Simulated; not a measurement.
# Bands by layer and vacuum level of the (110) face of fcc Ca (8-atom slab), part 2 of 3

Aim: the bands that angle-resolved photoemission would see on the (110) face of fcc Ca (8-atom slab), and the vacuum level.

DFT, PBE, plane-wave PAW, default files, scalar-relativistic.

So far, work function, upper face (eV): step 3 (relaxation) 2.80.

### Step 4. Layer-resolved bands, DOS and potential

The main run: bands along the zone's path, each state's share in the top and middle regions, the DOS and the planar potential.

input.yaml

```yaml
crystal:
  lattice:
    - [5.5884, 0.0, 0.0]
    - [0.0, 3.951595536, 0.0]
    - [0.0, 0.0, 29.8305843759]
  atoms:
    - { symbol: Ca, position: [1.0, 0.0, 0.7247699088] }
    - { symbol: Ca, position: [0.5, 0.5, 0.6620706529] }
    - { symbol: Ca, position: [1.0, 0.0, 0.5983262352] }
    - { symbol: Ca, position: [0.5, 0.5, 0.533116981] }
    - { symbol: Ca, position: [1.0, 0.0, 0.466883019] }
    - { symbol: Ca, position: [0.5, 0.5, 0.4016737648] }
    - { symbol: Ca, position: [1.0, 0.0, 0.3379293471] }
    - { symbol: Ca, position: [0.5, 0.5, 0.2752300912] }
kpoints:
  mp_grid: { grid: [8, 10, 1] }
scf:
  occupations: { method: fermi_dirac, width: 0.05 }
  n_extra_bands: 20
hamiltonian:
  xc: pbe
  pseudopotentials: { kind: paw }
output:
  forces: true
  write_potential: true
  volumetric_format: []
  efg: { contact_densities: true }
  dos:
    projected: true
    de: 0.05
    e_range: [-30, 12]
    method: { smearing: { sigma: 0.15, scheme: gaussian } }
  eigenstates:
    kpoints:
      - [0.5, 0.0, 0.0]
      - [0.45, 0.0, 0.0]
      - [0.4, 0.0, 0.0]
      - [0.35, 0.0, 0.0]
      - [0.3, 0.0, 0.0]
      - [0.25, 0.0, 0.0]
      # [... 40 more points ...]
      - [0.5, 0.07142857, 0.0]
      - [0.5, 0.03571429, 0.0]
    e_range: [-8.0, 4.0]
    unfold:
      supercell_matrix: [[1, 0, 0], [0, 1, 0], [0, 0, 1]]
      layers:
        axis: 3
        edges: [0.14114, 0.369801, 0.405428, 0.594572, 0.630198, 0.858859]
```

Started as:

```sh
dft run input.yaml --threads 4 --pin off --max-ram 12288MiB --backend cpu --events-out ev --progress --plain --runs-dir out
```

Numbers of over 12 decimals in the logs are rounded to 6 here.

What it wrote:

```text
[...]
Crystal: 8 atoms, lattice volume = 658.752 Å³
Basis set: ecut = 420 eV, 12941 PW (Γ), exchange–correlation on 80×54×400 points (8 copies of the dense FFT grid, shifted against one another)
Bands: 60, of which v1, the nominal top of the filled ones, is band 40 counted from 1 (39 counted from 0)
Symmetry: 8 space group operations
[...]
k-points: 30 of 80
[...]
SCF iter   1: F=—  HF=-14533.494753 eV  |F-HF|=—  |Δ(HF+E_count)|=         —  Δρ=2.13e-3  dr2=1.85e0  ethr=1.77e-3  ⟨swp⟩=14.8  Hψ=11540  notcnv=0  defer=35
[...]
SCF iter   8: F=-14533.443232 eV  HF=-14533.443232 eV  |F-HF|=4.64e-8  |Δ(HF+E_count)|=   4.69e-9  Δρ=2.18e-6  dr2=8.85e-8  ethr=1.25e-10  ⟨swp⟩=25.5  Hψ=13731  notcnv=0
SCF 1 converged in 8 iterations: F = -14533.443232 eV  dr2 = 8.85e-8
[...]
SCF converged after 8 iterations
Free energy (F): -14533.443232 eV
[...]
Internal energy: -14533.344689 eV  (E = F + TS)
E sigma→0 (E₀):  -14533.393961 eV
Entropy (-TS):   -0.098543 eV (-12.318 meV/atom)
Fermi energy:    1.257756 eV
[...]
--- Forces (eV/Å), atoms counted from 1 ---
  atom   1  Ca     0.00000000     0.00000000     0.02342306
  atom   2  Ca     0.00000000     0.00000000    -0.00110272
  atom   3  Ca    -0.00000000     0.00000000    -0.02293864
  atom   4  Ca     0.00000000     0.00000000    -0.04452408
  atom   5  Ca     0.00000000     0.00000000     0.04452408
  atom   6  Ca    -0.00000000     0.00000000     0.02293864
  atom   7  Ca     0.00000000     0.00000000     0.00110272
  atom   8  Ca     0.00000000     0.00000000    -0.02342306
  max |Σ_I F_I| component: 3.47e-18 eV/Å
[...]
atom   1  Ca V_zz =    -1.435937   η = 0.9326   by run symmetry: allowed
            electrostatic potential = -2204.960501 V   contact ρ = 41263.163608 e/Å³
  atom   2  Ca V_zz =    +1.062040   η = 0.3761   by run symmetry: allowed
            electrostatic potential = -2205.681182 V   contact ρ = 41260.846794 e/Å³
  atom   3  Ca V_zz =    -0.192936   η = 0.7828   by run symmetry: allowed
            electrostatic potential = -2205.739774 V   contact ρ = 41260.815946 e/Å³
  atom   4  Ca V_zz =    -0.377592   η = 0.8256   by run symmetry: allowed
            electrostatic potential = -2205.676024 V   contact ρ = 41260.857790 e/Å³
  atom   5  Ca V_zz =    -0.377592   η = 0.8256   by run symmetry: allowed
            electrostatic potential = -2205.676024 V   contact ρ = 41260.857790 e/Å³
  atom   6  Ca V_zz =    -0.192936   η = 0.7828   by run symmetry: allowed
            electrostatic potential = -2205.739774 V   contact ρ = 41260.815946 e/Å³
  atom   7  Ca V_zz =    +1.062040   η = 0.3761   by run symmetry: allowed
            electrostatic potential = -2205.681182 V   contact ρ = 41260.846794 e/Å³
  atom   8  Ca V_zz =    -1.435937   η = 0.9326   by run symmetry: allowed
            electrostatic potential = -2204.960501 V   contact ρ = 41263.163608 e/Å³
--- Band table (eV; the first three rows and the last of 30) ---
  k-point 0: bands = [... 36 lower, 0.0684, 0.8527, 0.9184, 1.1686, 1.5056, 1.6118, 1.8403, 1.9641, ... 16 higher]
  k-point 1: bands = [... 36 lower, 0.1557, 0.9333, 0.9922, 1.2278, 1.5669, 1.6520, 1.8592, 1.9392, ... 16 higher]
  k-point 2: bands = [... 36 lower, 0.3969, 1.1198, 1.1992, 1.3576, 1.7071, 1.7188, 1.8490, 1.8840, ... 16 higher]
  k-point 29: bands = [... 36 lower, 1.0329, 1.0329, 1.0969, 1.0969, 1.2666, 1.2666, 1.2985, 1.2985, ... 16 higher]
```

Run time: 31 s. Hardware: 4 threads of Intel Xeon 6975P-C (Granite Rapids), shared host; peak memory 2 GiB.

This step gave:

* free energy: -14533.4432 eV
* energy at zero smearing: -14533.3940 eV
* smearing term TS: 0.09854 eV
* Fermi energy: 1.258 eV
* share of occupied states in no projected shell: 0.0625 of the occupied states in the window
* DOS at the Fermi level: 11.49 states/eV/cell
* work function, upper face: 2.817 eV
* work function, lower face: 2.817 eV

A(k,E), total over k along the path and E. Zero: Fermi level.

Ten even steps from '_' (0.0 eV⁻¹) to '@' (15.1 eV⁻¹), each cell a mean:
```
++++++====--::--====--::::::____..----========++**##@@%%**++
++==++**++------==++******++****++==----------==++++==++++++
------==++######%%##****%%@@@@@@##++++====++****####++==----
::--------========++**##********##@@%%**++++++%%**------::::
::::::::..::::::::--==----..____..--==##@@@@**--....::::::::
______..::--::::..____..::----::----::------::::::::________
....::::::______......__..::----------==----==::::..::::....
::::::..____..________..__..::====--::______::--::::::......
::::::....______....____......__________________----::::::--
--::..____......____........______________________..--==----
::........______....__....____________________________..::::
__......__________....______________________________________
______..............________________________________________
__________......____________________________________________
____________________________________________________________
____________________________________________________________
____________________________________________________________
____________________________________________________________
____________________________________________________________
____________________________________________________________
____________________________________________________________
____________________________________________________________
```
Columns: k along the path (Å⁻¹) from 0 to 2.71; rows upwards: E (eV) from -7.7 to 1.92.

A(k,E), top over k along the path and E. Zero: Fermi level.

Ten even steps from '_' (0.00 eV⁻¹) to '@' (4.32 eV⁻¹), each cell a mean:
```
##**++====--::--====--::....____..::--======++**##@@@@%%%%##
**++****++------==**####**++++++====--------====++====++****
------==++########**++++**######**++++++++++****####==------
----::::::--======++**######%%%%%%%%%%**++++++##**----------
::::::::::::::::::--------..____..::--++##%%++--....::::::::
______..::::::::..____..::----::--::::::----::::::..________
__..::::..______......__....--::--------::::--::::..::....__
..::::..____..________..__..::--::....______..::::::--......
::::....________....____....____________________..--::::::--
--::..____....______......________________________..::------
............__......__..________________________________....
____....__________....______________________________________
________..........__________________________________________
____________________________________________________________
____________________________________________________________
____________________________________________________________
____________________________________________________________
____________________________________________________________
____________________________________________________________
____________________________________________________________
____________________________________________________________
____________________________________________________________
```
Columns: k along the path (Å⁻¹) from 0 to 2.71; rows upwards: E (eV) from -7.7 to 1.92.

A(k,E), middle over k along the path and E. Zero: Fermi level.

Ten even steps from '_' (0.0 eV⁻¹) to '@' (6.2 eV⁻¹), each cell a mean:
```
::--==--::::..::::--::..::::____..::::::::::::::--==##**--::
--::::==--::::::::::--====--**##++==--::::::::::==++--------
::----::--++****##******##@@@@%%**----::::--==++****==--::::
..::::::--======--==++++==------++##**======++**==..........
....::::..........------::..______::==##@@@@**--............
______..::::::::..____..::--::::::::::::::::::::::::________
__..::::..______________..::::::::..::------::..::..::::..__
::::....______________..__..::====--::..____::--....::......
::..::..________....____..__..__________________--::....::::
::::______....______..____..______________________::----....
--..__....______....__....____________________________..----
__....______________....____________________________________
____......______....________________________________________
__________......____________________________________________
____________________________________________________________
____________________________________________________________
____________________________________________________________
____________________________________________________________
____________________________________________________________
____________________________________________________________
____________________________________________________________
____________________________________________________________
```
Columns: k along the path (Å⁻¹) from 0 to 2.71; rows upwards: E (eV) from -7.7 to 1.92.

Peaks of A(k,E) at the labelled points: for each region the eleven nearest the zero at most, each over 6 % of that point's highest, and the highest may be left out; weight and spread sum the levels within three half widths or 0.3 eV, so near peaks share levels. Peaks of the spectral function, the first 40 of 122 rows:

```csv
point,weight on,E (eV),A (1/eV),weight near the peak,rms spread of levels (eV)
X,total,-2.26,12.87,2,0
X,total,-1.74,12.8,2,0
X,total,-1.16,12.84,2,0
X,total,-0.02,12.7,2,0
X,total,0.4,12.99,2,0
X,total,0.84,13.39,2,0
X,total,1.18,15.34,4,0.057
X,total,1.3,15.04,4,0.057
X,total,1.86,16.48,8,0.115
X,total,1.94,17.96,10,0.12
X,top,-2.58,1.947,0.295,0
X,top,-2.26,3.961,0.623,0
X,top,-1.74,4.007,0.629,0
X,top,-1.16,2.973,0.461,0
X,top,-0.02,3.71,0.583,0
X,top,0.4,4.392,0.681,0
X,top,0.84,3.81,0.569,0
X,top,1.3,6.479,1.217,0.046
X,top,1.86,6.868,2.547,0.113
X,top,1.94,6.808,2.685,0.118
X,middle,-2.58,6.788,1.086,0
X,middle,-2.26,2.522,0.372,0
X,middle,-1.74,4.266,0.667,0
X,middle,-1.16,5.08,0.794,0
X,middle,-0.02,3.29,0.516,0
X,middle,0.4,3.458,0.53,0
X,middle,0.84,4.03,0.6,0
X,middle,1.18,7.18,1.113,0.012
X,middle,1.96,3.279,3.22,0.083
Γ,total,-1.18,6.304,1,0
Γ,total,-0.36,9.394,3,0.136
Γ,total,-0.08,6.986,2,0.125
Γ,total,0.26,8.163,2,0.053
Γ,total,0.36,8.34,3,0.14
Γ,total,0.58,9.135,5,0.16
Γ,total,0.72,15.47,6,0.137
Γ,total,0.82,11.7,8,0.156
Γ,total,1.02,19.33,7,0.167
Γ,total,1.3,7.632,4,0.226
Γ,total,1.58,7.42,3,0.194
```

The DOS has structure finer than the step of the table below, so its rows give means over 1 eV, whole bins alone (the curve runs from -25.8 to 1.73 eV). Peaks (eV: height): total -23.8: 41.0, -23.1: 119, 0.7: 21.3; Ca 3d* 0.7: 20.9; Ca 4s -1.1: 5.09; Ca 4p -1.9: 0.0339; Ca 3p -23.8: 41.0, -23.1: 118.

* holds the states left over by the projection beside any projected weight of its own. Table of DOS by E, zero at the Fermi level; means over each step; values in states/eV/cell:

```csv
E (eV),total,Ca 3d*,Ca 4s,Ca 4p,Ca 3p
-25,0,0,0,0,0
-24,11.7,0,0.0136,0,11.7
-23,36.3,0,0.0607,0,36.3
-22,4.3e-4,0,0,0,4.3e-4
-21,0,0,0,0,0
-20,0,0,0,0,0
-19,0,0,0,0,0
-18,0,0,0,0,0
-17,0,0,0,0,0
-16,0,0,0,0,0
-15,0,0,0,0,0
-14,0,0,0,0,0
-13,0,0,0,0,0
-12,0,0,0,0,0
-11,0,0,0,0,0
-10,0,0,0,0,0
-9,0,0,0,0,0
-8,0,0,0,0,0
-7,0,0,0,0,0
-6,0,0,0,0,0
-5,0,0,0,0,0
-4,0.356,0.00155,0.354,0.00126,0
-3,2.06,0.0287,2.02,0.0157,0
-2,3.55,0.193,3.33,0.0275,0
-1,5.80,1.19,4.59,0.0207,0
0,10.6,8.30,2.28,0.00467,0
1,18.9,18.5,0.375,0.00169,0
```

Sums over each group's atoms; a table of it gives point samples, which can step over narrow peaks. Table of DOS of the group by E, zero at the Fermi level; 7 of 15 lines; values in states/eV:

```csv
E (eV),other layers: Ca 4s,middle: Ca 4s,layer 1: Ca 4s,layer 2: Ca 4s,layer 3: Ca 4s,other layers: Ca 4p,middle: Ca 4p
-24,0.00534,1.5e-4,9.9e-4,0.00299,0.00136,0,0
-22,0,0,0,0,0,0,0
-20,0,0,0,0,0,0,0
-18,0,0,0,0,0,0,0
-16,0,0,0,0,0,0,0
-14,0,0,0,0,0,0,0
-12,0,0,0,0,0,0,0
-10,0,0,0,0,0,0,0
-8,0,0,0,0,0,0,0
-6,0,0,0,0,0,0,0
-4,0.0563,0.0756,0.00673,0.0184,0.0312,1.6e-4,8.0e-5
-2,1.29,0.929,0.485,0.403,0.399,0.0110,0.00807
0,0.762,0.464,0.339,0.232,0.190,0.00134,7.8e-4
```

Simulated valence spectra by photon energy, shown to 13 eV, since a deeper line would dwarf them at some energies; the 100 % can be that line's tail at the edge; this run's widths, added to any smearing of the DOS itself: Gaussian 0.2 eV, Lorentzian 0.2 eV plus 0.05 an eV of depth. Table of intensity by binding energy, zero at the Fermi level; values in % of the maximum within 13 eV:

```csv
binding energy (eV),21.2 eV,60 eV,1486.7 eV,5414.7 eV,9251.7 eV
-1.0,1.97,2.05,4.61,3.06,2.80
-0.5,5.95,6.03,7.75,5.85,5.57
0.0,74.3,74.1,42.5,34.5,33.9
0.5,59.5,60.4,89.3,86.2,86.1
1.0,31.1,32.8,99.8,99.8,99.8
1.5,15.5,17.3,82.7,83.1,83.0
2.0,8.75,10.3,71.1,71.8,71.8
2.5,5.05,6.08,55.6,56.2,56.2
3.0,3.01,3.55,41.1,41.5,41.5
3.5,1.68,1.91,26.5,26.3,26.3
4.0,0.703,0.820,11.3,9.73,9.45
4.5,0.366,0.478,6.14,3.88,3.48
5.0,0.254,0.363,5.15,2.65,2.21
5.5,0.193,0.301,4.86,2.18,1.71
6.0,0.153,0.264,4.81,1.95,1.45
6.5,0.125,0.240,4.88,1.84,1.30
7.0,0.105,0.224,5.03,1.79,1.22
7.5,0.0888,0.214,5.24,1.79,1.18
8.0,0.0764,0.209,5.50,1.81,1.17
8.5,0.0665,0.207,5.81,1.87,1.18
9.0,0.0584,0.208,6.17,1.94,1.20
9.5,0.0518,0.211,6.58,2.04,1.24
10.0,0.0462,0.217,7.05,2.15,1.29
10.5,0.0415,0.225,7.57,2.29,1.36
11.0,0.0375,0.235,8.17,2.45,1.45
11.5,-,0.248,8.85,2.64,1.54
12.0,-,0.263,9.63,2.85,1.66
12.5,-,0.282,10.5,3.10,1.80
```

Maxima picked by a test of local sharpness, so broad peaks and shoulders can be missing; peaks within 0.45 eV of a curve's cut are left out. Valence peaks, by row:

```csv
photon energy (eV),binding energy (eV),height (% of the maximum within 13 eV),main shell,its share (%)
21.2,0.15,100,Ca 3d*,97.12
60,23.7,57.25,Ca 3p,99.94
60,0.15,100,Ca 3d*,95.51
1487,23.15,2140,Ca 3p,99.97
1487,1,100,Ca 4s,94.66
5415,23.15,629.9,Ca 3p,99.89
5415,1,100,Ca 4s,99.07
9252,23.15,357,Ca 3p,99.8
9252,1,100,Ca 4s,99.52
```

The planar mean, electrostatic potential oscillates, so the rows of the table below give means over windows of 1.94 Å about each position, cut where the curve ends. Its maxima inside the range that stand out by 2 % of the span (Å: eV): 9.1: -1.46, 11.0: -1.10, 13.0: -0.972, 14.9: -0.861, 16.9: -0.972, 18.8: -1.10, 20.7: -1.46. Its minima: 8.2: -5.07, 10.1: -4.74, 11.9: -4.79, 13.9: -4.76, 16.0: -4.76, 17.9: -4.79, 19.7: -4.74, 21.6: -5.07.

From the Fermi level. Planar mean, electrostatic potential against z; means over each step:

```csv
z (Å),"planar mean, electrostatic potential (eV)"
0.97,2.82
2.91,2.82
4.85,2.76
6.79,1.09
8.73,-3.23
10.67,-2.96
12.61,-2.87
14.55,-2.79
16.49,-2.86
18.43,-2.96
20.37,-3.18
22.31,-1.49
24.25,2.59
26.19,2.81
28.13,2.82
```

(Continued in part 3 of 3.)

[Logs are printed without paths, hosts, clocks, repeated set-up lines and the standing remarks that a program may print on its own settings, such as how far it seeks lower states.]

[Hosts, paths, dates, database ids (printed as entryN), source tags and the programs' standing remarks are cut or masked in the printed files.]

[Maps of the electrostatic potential energy from the program leave out the sawtooth potential of an applied field or a dipole correction, so their vacuum need not be flat; work functions include it.]
